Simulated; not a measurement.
```xyz
3
Lattice="4.202 0.000 0.000 -2.101 3.639 0.000 0.000 0.000 18.419" Properties=species:S:1:pos:R:3 subject="Angle-resolved view of monolayer T-CdI2, strain -1 %" method="DFT, PBEsol, plane-wave PAW, scalar-relativistic; PAW set soft_1" program="unnamed code" settings_of_one_run="cutoff 420 eV, 6×6×1 k-mesh, Fermi-Dirac occupations, smearing width 0.02 eV, photon energies (21.2, 100, 1486.7, 5950) eV, gaussian fwhm 0.1 eV, lorentzian fwhm at zero 0.05 eV, sample temperature 20 K, light unpolarised, analyser angle 54.7 deg from the beam (unpolarised) or the polarisation (linear), emission gaussian fwhm 0.2 eV, emission angle 75 deg from the normal, DOS method Gaussian, spectral half width 0.05 eV, supercell matrix ([1, 0, 0], [0, 1, 0], [0, 0, 1]), paw, PAW set soft 1" cost="2 runs, 5.7 s in all on 4 threads of Intel Xeon 6975P-C (Granite Rapids), shared host (the runs of this entry)" notes="The program’s warnings: xc potential rough in thin density. Spin–orbit coupling is left out, which matters for the heavy atoms here. The affinity uses the Kohn–Sham gap, which is too small, so the true affinity is lower and the true ionisation potential usually higher." ionisation_potential="6.26 eV" electron_affinity_kohn_sham="3.81 eV"
I     0.000    2.426   10.911
Cd    0.000    0.000    9.209
I     2.101    1.213    7.507
```

[Logs are printed without paths, hosts, clocks, repeated set-up lines and the standing remarks that a program may print on its own settings, such as how far it seeks lower states.]

[Hosts, paths, dates, database ids (printed as entryN), source tags and the programs' standing remarks are cut or masked in the printed files.]

[Maps of the electrostatic potential energy from the program leave out the sawtooth potential of an applied field or a dipole correction, so their vacuum need not be flat; work functions include it.]
